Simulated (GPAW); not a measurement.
# Bands by layer and vacuum level of monolayer ScHCl

Aim: the bands that angle-resolved photoemission would see on monolayer ScHCl, and the vacuum level.

Program: GPAW 26.7.0. Level of theory: DFT, LDA, PAW datasets of GPAW, plane waves, scalar-relativistic. Results are calculated unless marked as measured.

This is a report of a sequence of runs, with most program output left out.

## (1) Starting point

Symmetry: R-3m, No. 166, trigonal system. The conventional cell has a = 3.495 Å, b = 3.495 Å, c = 27.695 Å, α = 90.00°, β = 90.00°, γ = 120.00°. Sc has 4 H at 2.00 to 2.08 Å and 3 Cl at 2.59 Å nearest. Cl has 3 Sc at 2.59 Å nearest. H has 4 Sc at 2.00 to 2.08 Å nearest. Farther neighbours and most contacts between anions are not listed.

Coordinates:

```xyz
6
Lattice="1.7476 1.0090 9.2317 -1.7476 1.0090 9.2317 0.0000 -2.0180 9.2317" Properties=species:S:1:pos:R:3 pbc="T T T"
Sc    0.0000    0.0000    3.3613
Sc    0.0000    0.0000   24.3337
Cl    0.0000    0.0000   16.7194
Cl    0.0000    0.0000   10.9756
H     0.0000    0.0000    5.3628
H     0.0000    0.0000   22.3322
```

## (2) The crystal that the slab is cut from

The crystal itself, as given and without relaxation, is the reference for what the surface changes.

Input file run.py:

```python
import json
import numpy as np
from ase import Atoms
from ase.parallel import paropen
from gpaw import GPAW, PW, FermiDirac, Mixer, MixerDif, setup_paths

atoms = Atoms(['Sc', 'Sc', 'Cl', 'Cl', 'H', 'H'],
              cell=[[1.747627, 1.008993, 9.231665], [-1.747627, 1.008993, 9.231665], [0.0, -2.017985, 9.231665]],
              scaled_positions=[[0.121367, 0.121367, 0.121367], [0.878633, 0.878633, 0.878633], [0.603697, 0.603697, 0.603697], [0.396303, 0.396303, 0.396303], [0.193638, 0.193638, 0.193638], [0.806362, 0.806362, 0.806362]],
              pbc=(True, True, True))
params = dict(mode=PW(500),
              xc='LDA',
              kpts={'size': (14, 14, 14), 'gamma': True},
              occupations=FermiDirac(0.05),
              nbands=-12,
              maxiter=200,
              txt='gs.txt')
atoms.calc = calc = GPAW(**params)
atoms.get_potential_energy()
ef = calc.get_fermi_level()
nk, ns = len(calc.get_ibz_k_points()), calc.get_number_of_spins()
out = dict(free=atoms.get_potential_energy(force_consistent=True), ef=ef, nel=calc.get_number_of_electrons(), cell=atoms.cell[:], frac=atoms.get_scaled_positions(wrap=False),
           eig=[[calc.get_eigenvalues(k, s) for k in range(nk)] for s in range(ns)], forces=atoms.get_forces(apply_constraint=False))
out['site_potential'] = calc.get_atomic_electrostatic_potentials()
dense = calc.fixed_density(kpts={'size': (16, 16, 16), 'gamma': True}, txt='dos.txt')
out['eig_dense'] = [[dense.get_eigenvalues(k, s) for k in range(len(dense.get_ibz_k_points()))] for s in range(ns)]
dos = dense.dos(shift_fermi_level=False)
e = ef + np.arange(-30, 12, 0.05)
out['e'], out['dos'] = e - ef, dos.raw_dos(e, width=0.1)
with paropen('out.json', 'w') as f:
    json.dump(out, f, default=lambda a: a.tolist())
```

The run is started by

```
OMP_NUM_THREADS=1 mpirun -n 4 gpaw python run.py > run.log
```

It took 15 min on 4 MPI ranks of Arm Neoverse V1, shared host.

The run was cut off at its time limit.

## (3) Relaxing the atoms

System of this step: ScHCl. The cell holds 6 atoms: 2 Cl, 2 Sc and 2 H. Its edges and angles: a = 3.495 Å, b = 3.495 Å, c = 20.744 Å, α = 90.0°, β = 90.0°, γ = 120.0°. It derives from ScHCl. How the cell was made: sheets cut from a layered crystal; 1 sheet. Regions: L1, 1 atom (1 Cl); L2, 1 atom (1 Sc); L3, 1 atom (1 H); in, 2 atoms (1 H and 1 Sc); rest, 1 atom (1 Cl). Vacuum lies along c.

Levels and vacuum steps follow bond lengths, so the atoms are relaxed first.

Input file run.py:

```python
import json
import numpy as np
from ase import Atoms
from ase.parallel import paropen
from gpaw import GPAW, PW, FermiDirac, Mixer, MixerDif, setup_paths
from ase.constraints import FixAtoms
from ase.optimize import BFGS
from ase.filters import FrechetCellFilter

atoms = Atoms(['Cl', 'Sc', 'H', 'H', 'Sc', 'Cl'],
              cell=[[3.495253, 0.0, 0.0], [-1.747627, 3.026978, 0.0], [0.0, 0.0, 20.743799]],
              scaled_positions=[[0.333333, 0.666667, 0.638446], [0.666667, 0.333333, 0.560479], [0.0, 0.0, 0.53601], [0.666667, 0.333333, 0.46399], [0.0, 0.0, 0.439521], [0.333333, 0.666667, 0.361554]],
              pbc=(True, True, True))
params = dict(mode=PW(500),
              xc='LDA',
              kpts={'size': (12, 12, 1), 'gamma': True},
              occupations=FermiDirac(0.05),
              nbands=-8,
              maxiter=200,
              txt='gs.txt',
              mixer=Mixer(0.05, 8, 80))
atoms.calc = calc = GPAW(**params)
opt = BFGS(FrechetCellFilter(atoms, mask=[1, 1, 0, 0, 0, 1]), trajectory='relax.traj', logfile='relax.log')
done = opt.run(fmax=0.03, steps=45)
atoms.get_potential_energy()
ef = calc.get_fermi_level()
nk, ns = len(calc.get_ibz_k_points()), calc.get_number_of_spins()
out = dict(free=atoms.get_potential_energy(force_consistent=True), ef=ef, nel=calc.get_number_of_electrons(), cell=atoms.cell[:], frac=atoms.get_scaled_positions(wrap=False),
           eig=[[calc.get_eigenvalues(k, s) for k in range(nk)] for s in range(ns)], forces=atoms.get_forces(apply_constraint=False), done=bool(done))
out['v'] = calc.get_electrostatic_potential().mean(axis=(0, 1))
with paropen('out.json', 'w') as f:
    json.dump(out, f, default=lambda a: a.tolist())
```

Elapsed: 13 min, on 4 MPI ranks; 50 min of CPU time.

Relaxation path:

| step | energy less that of the first step (eV) | largest force (eV/Å) | volume (Å³) |
| --- | --- | --- | --- |
| 1 | 0.0000 | 0.5531 | 219.47 |
| 2 | -0.0175 | 0.4606 | 218.91 |
| 3 | -0.0685 | 0.4566 | 215.14 |
| 4 | -0.0757 | 0.4159 | 214.56 |
| 5 | -0.1026 | 0.1199 | 209.65 |
| 6 | -0.1038 | 0.0916 | 210.04 |
| 7 | -0.1045 | 0.0883 | 210.07 |
| 8 | -0.1064 | 0.0527 | 209.59 |
| 9 | -0.1071 | 0.0577 | 208.75 |
| 10 | -0.1068 | 0.0258 | 207.44 |

| cell as run | before | after | change |
| --- | --- | --- | --- |
| a (Å) | 3.495 | 3.398 | -2.8 % |
| b (Å) | 3.495 | 3.398 | -2.8 % |

The atoms that moved most (Å, along periodic axes as changes of fractional coordinates times the final cell, across vacuum about the mean position):

| atom | dx | dy | dz | length |
| --- | --- | --- | --- | --- |
| Cl6 | 0.000 | 0.000 | 0.042 | 0.042 |
| Cl1 | 0.000 | 0.000 | -0.042 | 0.042 |
| H3 | 0.000 | 0.000 | -0.016 | 0.016 |
| H4 | 0.000 | 0.000 | 0.016 | 0.016 |

The relaxed structure:

```xyz
6
Lattice="3.3981 0.0000 0.0000 -1.6991 2.9429 0.0000 0.0000 0.0000 20.7438" Properties=species:S:1:pos:R:3
Cl    0.0000    1.9619   13.2019
Sc    1.6991    0.9810   11.6224
H     0.0000    0.0000   11.1024
H     1.6991    0.9810    9.6414
Sc    0.0000    0.0000    9.1214
Cl    0.0000    1.9619    7.5419
```

This step gave:

| Property | Result |
| --- | --- |
| free energy | -30.71 eV |
| Fermi energy | 0.4189 eV |
| work function, upper face | 4.024 eV |
| work function, lower face | 4.024 eV |

The relaxation ends with a reported largest force of 0.026 eV/Å.

## (4) Bands by layer

The main run: bands along the zone's path, the DOS and the planar potential.

Input file run.py:

```python
import json
import numpy as np
from ase import Atoms
from ase.parallel import paropen
from gpaw import GPAW, PW, FermiDirac, Mixer, MixerDif, setup_paths

atoms = Atoms(['Cl', 'Sc', 'H', 'H', 'Sc', 'Cl'],
              cell=[[3.39812, 0.0, 0.0], [-1.69906, 2.942857, 0.0], [0.0, 0.0, 20.743799]],
              scaled_positions=[[0.333333, 0.666667, 0.636428], [0.666667, 0.333333, 0.560281], [-0.0, 0.0, 0.535216], [0.666667, 0.333333, 0.464783], [0.0, 0.0, 0.439717], [0.333333, 0.666667, 0.363572]],
              pbc=(True, True, True))
params = dict(mode=PW(500),
              xc='LDA',
              kpts={'size': (12, 12, 1), 'gamma': True},
              occupations=FermiDirac(0.05),
              nbands=-8,
              maxiter=200,
              txt='gs.txt',
              mixer=Mixer(0.05, 8, 80))
atoms.calc = calc = GPAW(**params)
atoms.get_potential_energy()
ef = calc.get_fermi_level()
nk, ns = len(calc.get_ibz_k_points()), calc.get_number_of_spins()
out = dict(free=atoms.get_potential_energy(force_consistent=True), ef=ef, nel=calc.get_number_of_electrons(), cell=atoms.cell[:], frac=atoms.get_scaled_positions(wrap=False),
           eig=[[calc.get_eigenvalues(k, s) for k in range(nk)] for s in range(ns)], forces=atoms.get_forces(apply_constraint=False))
out['v'] = calc.get_electrostatic_potential().mean(axis=(0, 1))
out['site_potential'] = calc.get_atomic_electrostatic_potentials()
dos = calc.dos(shift_fermi_level=False)
e = ef + np.arange(-30, 12, 0.05)
out['e'], out['dos'] = e - ef, dos.raw_dos(e, width=0.15)
kpts = [[0.333333, 0.333333, 0.0], [0.316667, 0.316667, 0.0], [0.3, 0.3, 0.0], [0.283333, 0.283333, 0.0], ..., [0.35, 0.3, 0.0]]  # list cut here
bands = calc.fixed_density(kpts=kpts, symmetry='off', txt='bands.txt', convergence={'bands': -2})
out['band_e'] = [[bands.get_eigenvalues(k, s) for k in range(len(kpts))] for s in range(ns)]
bands.write('bands.gpw', mode='all')
with paropen('out.json', 'w') as f:
    json.dump(out, f, default=lambda a: a.tolist())
```

Run time: 3.4 min. Hardware: 4 MPI ranks.

Numbers from this step:

```
Fermi energy           : 0.4186 eV
DOS at the Fermi level : 1.113 states/eV/cell
```

A(k,E), total over k along the path and E. Zero: Fermi level.

Ten even steps from '0' (0.11 eV⁻¹) to '9' (5.20 eV⁻¹), each cell a mean:
```
555443334566666566421111111245
234667666667776653222222222332
000112345567886654321100012200
000000011243234311222211121000
000000002210001221000111100000
000000121000000012100000000000
000112100000000000121000000000
222110000000000000001222222222
000000000000000000000000000000
000000000000000000000000000000
000000000000000000000000000000
000000000000000000000000000000
000000001122222110000000000000
000000123334443332100000000000
000012456789998776642111110000
223456654454445434688877653322
887765323431113431123567899888
458863344200000144223455568864
654335641000000013653211111356
643333222100000122232110011246
233322101122222110112332234432
000111221000000001222233332100
```
Columns: k along the path (Å⁻¹) from 0 to 2.92; rows upwards: E (eV) from -7.7 to 1.61.

A(k,E), top over k along the path and E. Zero: Fermi level.

Ten even steps from '_' (0.03 eV⁻¹) to '@' (2.44 eV⁻¹), each cell a mean:
```
--::::::::......::------------------::..______________..::--
..::::--------------------------::......__________......::..
________......::::::----==----::::::....____________....____
__________________..............____..........__....________
____________________________________________....____________
____________________________________________________________
____________________________________________________________
____________________________________________________________
____________________________________________________________
____________________________________________________________
____________________________________________________________
____________________________________________________________
__________________..............____________________________
______________..::::----==----::::....______________________
__________..--==++**##@@@@@@%%##**++==--::........__________
......::--++++++================--==++####******++--::......
++++++++**++--::::==--......::==--....::::--====++####++++++
==++####++--::====::__________..--==::::--========++**##++==
++++--::--==++==..______________..--++==--::..........--++++
**==------::::::....__________....::::--::..______....::==**
::::--::::..______..............______..::--::::::----==--::
________......______________________......::::----::::..____
```
Columns: k along the path (Å⁻¹) from 0 to 2.92; rows upwards: E (eV) from -7.7 to 1.61.

A(k,E), middle over k along the path and E. Zero: Fermi level.

Values in eV⁻¹, 12 rows by 16 columns, each cell a mean:
```
1.20 1.39 1.49 1.41 1.43 1.67 1.75 1.72 1.59 1.30 0.80 0.66 0.66 0.65 0.76 1.11
0.19 0.30 0.52 0.89 1.23 1.62 1.87 1.79 1.36 1.08 0.75 0.42 0.31 0.44 0.48 0.20
0.09 0.11 0.14 0.26 0.63 0.49 0.25 0.33 0.66 0.45 0.27 0.36 0.39 0.27 0.12 0.09
0.44 0.50 0.64 0.62 0.23 0.09 0.07 0.08 0.13 0.43 0.61 0.40 0.26 0.28 0.37 0.43
0.51 0.41 0.21 0.09 0.06 0.05 0.04 0.04 0.05 0.07 0.15 0.40 0.55 0.55 0.53 0.52
0.07 0.06 0.05 0.05 0.05 0.05 0.05 0.05 0.05 0.05 0.05 0.06 0.07 0.07 0.07 0.07
0.05 0.05 0.05 0.06 0.12 0.20 0.21 0.22 0.16 0.08 0.06 0.05 0.05 0.05 0.05 0.05
0.10 0.11 0.16 0.43 0.54 0.44 0.46 0.44 0.50 0.52 0.26 0.13 0.11 0.10 0.10 0.10
0.99 0.98 0.90 0.52 0.24 0.28 0.33 0.31 0.24 0.36 0.78 0.97 0.97 0.91 0.93 0.99
0.71 0.68 0.44 0.21 0.19 0.13 0.07 0.09 0.17 0.17 0.29 0.57 0.75 0.81 0.81 0.72
0.35 0.23 0.27 0.34 0.32 0.18 0.11 0.13 0.25 0.35 0.30 0.19 0.13 0.13 0.18 0.34
0.11 0.24 0.42 0.54 0.30 0.20 0.27 0.25 0.17 0.44 0.48 0.32 0.25 0.24 0.21 0.11
```
Columns: k along the path (Å⁻¹) from 0 to 2.92; rows upwards: E (eV) from -7.7 to 1.61.

Peaks of A(k,E) at the labelled points: for each region the eleven nearest the zero at most, each over 6 % of that point's highest, and the highest may be left out; weight and spread sum the levels within three half widths or 0.3 eV, so near peaks share levels. Peaks of the spectral function, the first 40 of 54 rows:

| point | weight on | E (eV) | A (1/eV) | weight near the peak | rms spread of levels (eV) |
| --- | --- | --- | --- | --- | --- |
| K | total | -6.74 | 3.997 | 4 | 0.201 |
| K | total | -6.36 | 4.151 | 4 | 0.201 |
| K | total | -5.52 | 4.774 | 4 | 0.13 |
| K | total | -1.5 | 1.653 | 1 | 0 |
| K | total | 1.32 | 3.725 | 3 | 0.203 |
| K | top | -6.74 | 1.767 | 1.816 | 0.2 |
| K | top | -6.36 | 1.881 | 1.816 | 0.2 |
| K | top | -5.56 | 1.8 | 1.244 | 0.112 |
| K | top | -1.5 | 0.147 | 0.08 | 0 |
| K | top | 1.32 | 1.019 | 0.776 | 0.192 |
| K | middle | -6.74 | 0.462 | 0.367 | 0.194 |
| K | middle | -6.36 | 0.39 | 0.367 | 0.194 |
| K | middle | -5.32 | 2.323 | 1.512 | 0.067 |
| K | middle | -1.5 | 1.36 | 0.839 | 0 |
| K | middle | 1.32 | 1.687 | 1.448 | 0.211 |
| Γ | total | -7.16 | 1.651 | 1 | 0 |
| Γ | total | -5 | 2.52 | 5 | 0.213 |
| Γ | total | -4.5 | 6.674 | 6 | 0.321 |
| Γ | total | -3.96 | 2.387 | 5 | 0.232 |
| Γ | total | 0.54 | 5.383 | 5 | 0.23 |
| Γ | total | 0.98 | 4.38 | 7 | 0.401 |
| Γ | total | 1.48 | 3.85 | 4 | 0.248 |
| Γ | top | -7.16 | 0.558 | 0.335 | 0 |
| Γ | top | -4.5 | 3.164 | 2.563 | 0.273 |
| Γ | top | 0.54 | 1.239 | 1.127 | 0.228 |
| Γ | top | 1 | 0.999 | 1.686 | 0.412 |
| Γ | top | 1.48 | 1.04 | 0.998 | 0.246 |
| Γ | middle | -7.16 | 0.536 | 0.33 | 0 |
| Γ | middle | -5.04 | 0.492 | 0.398 | 0.246 |
| Γ | middle | -4.5 | 0.345 | 0.873 | 0.497 |
| Γ | middle | -3.94 | 0.803 | 0.602 | 0.237 |
| Γ | middle | 0.54 | 2.904 | 2.746 | 0.231 |
| Γ | middle | 0.98 | 2.384 | 3.628 | 0.388 |
| Γ | middle | 1.48 | 1.77 | 2.004 | 0.246 |
| M | total | -7.52 | 2.164 | 2 | 0.16 |
| M | total | -7.26 | 2.191 | 2 | 0.16 |
| M | total | -5.78 | 3.632 | 4 | 0.269 |
| M | total | -5.18 | 5.151 | 5 | 0.257 |
| M | total | -1.62 | 1.67 | 1 | 0 |
| M | total | -0.08 | 1.711 | 1 | 0 |

From the Fermi level. Table of planar mean, electrostatic potential by z:

| z (Å) | planar mean, electrostatic potential (eV) |
| --- | --- |
| 0.0 | 4.02 |
| 0.5 | 4.02 |
| 1.0 | 4.02 |
| 1.5 | 4.02 |
| 2.0 | 4.02 |
| 2.5 | 4.02 |
| 3.0 | 4.02 |
| 3.5 | 4.02 |
| 4.0 | 4.02 |
| 4.5 | 4.02 |
| 5.0 | 4.02 |
| 5.5 | 3.98 |
| 6.0 | 3.79 |
| 6.5 | 2.69 |
| 7.0 | -3.05 |
| 7.5 | -17.2 |
| 8.0 | -7.73 |
| 8.5 | -6.30 |
| 9.0 | -14.1 |
| 9.5 | -11.1 |
| 10.0 | -2.25 |
| 10.5 | -0.351 |
| 11.0 | -6.59 |
| 11.5 | -14.3 |
| 12.0 | -10.1 |
| 12.5 | -5.02 |
| 13.0 | -14.4 |
| 13.5 | -10.2 |
| 14.0 | 0.966 |
| 14.5 | 3.48 |
| 15.0 | 3.93 |
| 15.5 | 4.01 |
| 16.0 | 4.02 |
| 16.5 | 4.02 |
| 17.0 | 4.02 |
| 17.5 | 4.02 |
| 18.0 | 4.02 |
| 18.5 | 4.02 |
| 19.0 | 4.02 |
| 19.5 | 4.02 |
| 20.0 | 4.02 |
| 20.5 | 4.02 |

The DOS has structure finer than the step of the table below, so its rows give means over 1 eV, whole bins alone (the curve runs from -18.9 to 2.15 eV). Peaks (eV: height): -17.1: 8.28, -7.5: 3.50, -5.8: 6.38, -5.2: 9.18, -1.4: 3.09, 1.1: 7.18, 1.8: 4.68.

DOS against E, zero at the Fermi level; means over each step:

E (eV), DOS (states/eV/cell) and a bar:
```
      -18       0.35 ##
      -17       3.65 #################
      -16       0.00 
      -15       0.00 
      -14       0.00 
      -13       0.00 
      -12       0.00 
      -11       0.00 
      -10       0.00 
       -9       0.00 
       -8       0.86 ####
       -7       2.92 #############
       -6       4.80 ######################
       -5       6.60 ##############################
       -4       0.82 ####
       -3       0.00 
       -2       0.48 ##
       -1       1.24 ######
        0       1.27 ######
        1       4.63 #####################
```

Electrostatic potential energy averaged over the atom's compensation charge by atom:

| atom | electrostatic potential energy averaged over the atom's compensation charge (eV) |
| --- | --- |
| Cl1 | -192 |
| Sc2 | -72 |
| H3 | -45 |
| H4 | -45 |
| Sc5 | -72 |
| Cl6 | -192 |

States with weight above 0.08 nearest the zero at K of the zone, within the window kept, -8.0 to 1.6 eV (levels that the program groups as degenerate share a row):

| E (eV) | weight, total | weight, top | weight, middle |
| --- | --- | --- | --- |
| -6.75 | 2.00 | 0.89 | 0.23 |
| -6.35 | 2.00 | 0.93 | 0.14 |
| -5.60 | 1.00 | 0.47 | 0.06 |
| -5.55 | 1.00 | 0.48 | 0.05 |
| -5.32 | 2.00 | 0.30 | 1.41 |
| -1.50 | 1.00 | 0.08 | 0.84 |
| 1.30 | 2.00 | 0.56 | 0.87 |

States with weight above 0.08 nearest the zero at Γ of the zone, within the window kept, -8.0 to 1.6 eV (levels that the program groups as degenerate share a row):

| E (eV) | weight, total | weight, top | weight, middle |
| --- | --- | --- | --- |
| -7.15 | 1.00 | 0.34 | 0.33 |
| -5.04 | 1.00 | 0.36 | 0.27 |
| -4.53 | 2.00 | 0.96 | 0.07 |
| -4.49 | 2.00 | 0.98 | 0.06 |
| -3.93 | 1.00 | 0.26 | 0.47 |
| 0.52 | 2.00 | 0.43 | 1.15 |
| 0.56 | 1.00 | 0.26 | 0.48 |
| 1.00 | 2.00 | 0.44 | 1.12 |
| 1.49 | 2.00 | 0.56 | 0.88 |

States with weight above 0.08 nearest the zero at M of the zone, within the window kept, -8.0 to 1.6 eV (levels that the program groups as degenerate share a row):

| E (eV) | weight, total | weight, top | weight, middle |
| --- | --- | --- | --- |
| -7.24 | 1.00 | 0.48 | 0.04 |
| -5.85 | 1.00 | 0.37 | 0.25 |
| -5.74 | 1.00 | 0.43 | 0.13 |
| -5.30 | 1.00 | 0.12 | 0.77 |
| -5.23 | 1.00 | 0.28 | 0.45 |
| -5.05 | 1.00 | 0.49 | 0.02 |
| -5.02 | 1.00 | 0.50 | 0.01 |
| -1.63 | 1.00 | 0.16 | 0.68 |
| -0.08 | 1.00 | 0.29 | 0.41 |
| 1.10 | 1.00 | 0.16 | 0.67 |

The largest force component on a free atom is 0.027 eV/Å, so the atoms are at rest for these settings too.

## (5) Outcome

```
work function : 4.02 eV
```

The Fermi level of monolayer ScHCl lies 4.02 eV below the vacuum. The structure comes from a computed Materials Project entry, not from a measurement. Runs of this task that aren't shown: a run on the same cell and settings as one shown (GPAW). Small or evenly spaced maxima in the DOS and spectra can be ripples of the k-mesh.

[Logs are printed without paths, hosts, clocks, repeated set-up lines and the standing remarks that a program may print on its own settings, such as how far it seeks lower states.]

[Hosts, paths, dates, database ids (printed as entryN), source tags and the programs' standing remarks are cut or masked in the printed files.]

[Maps of the electrostatic potential energy from the unnamed code leave out the sawtooth potential of an applied field or a dipole correction, so their vacuum need not be flat; work functions include it.]
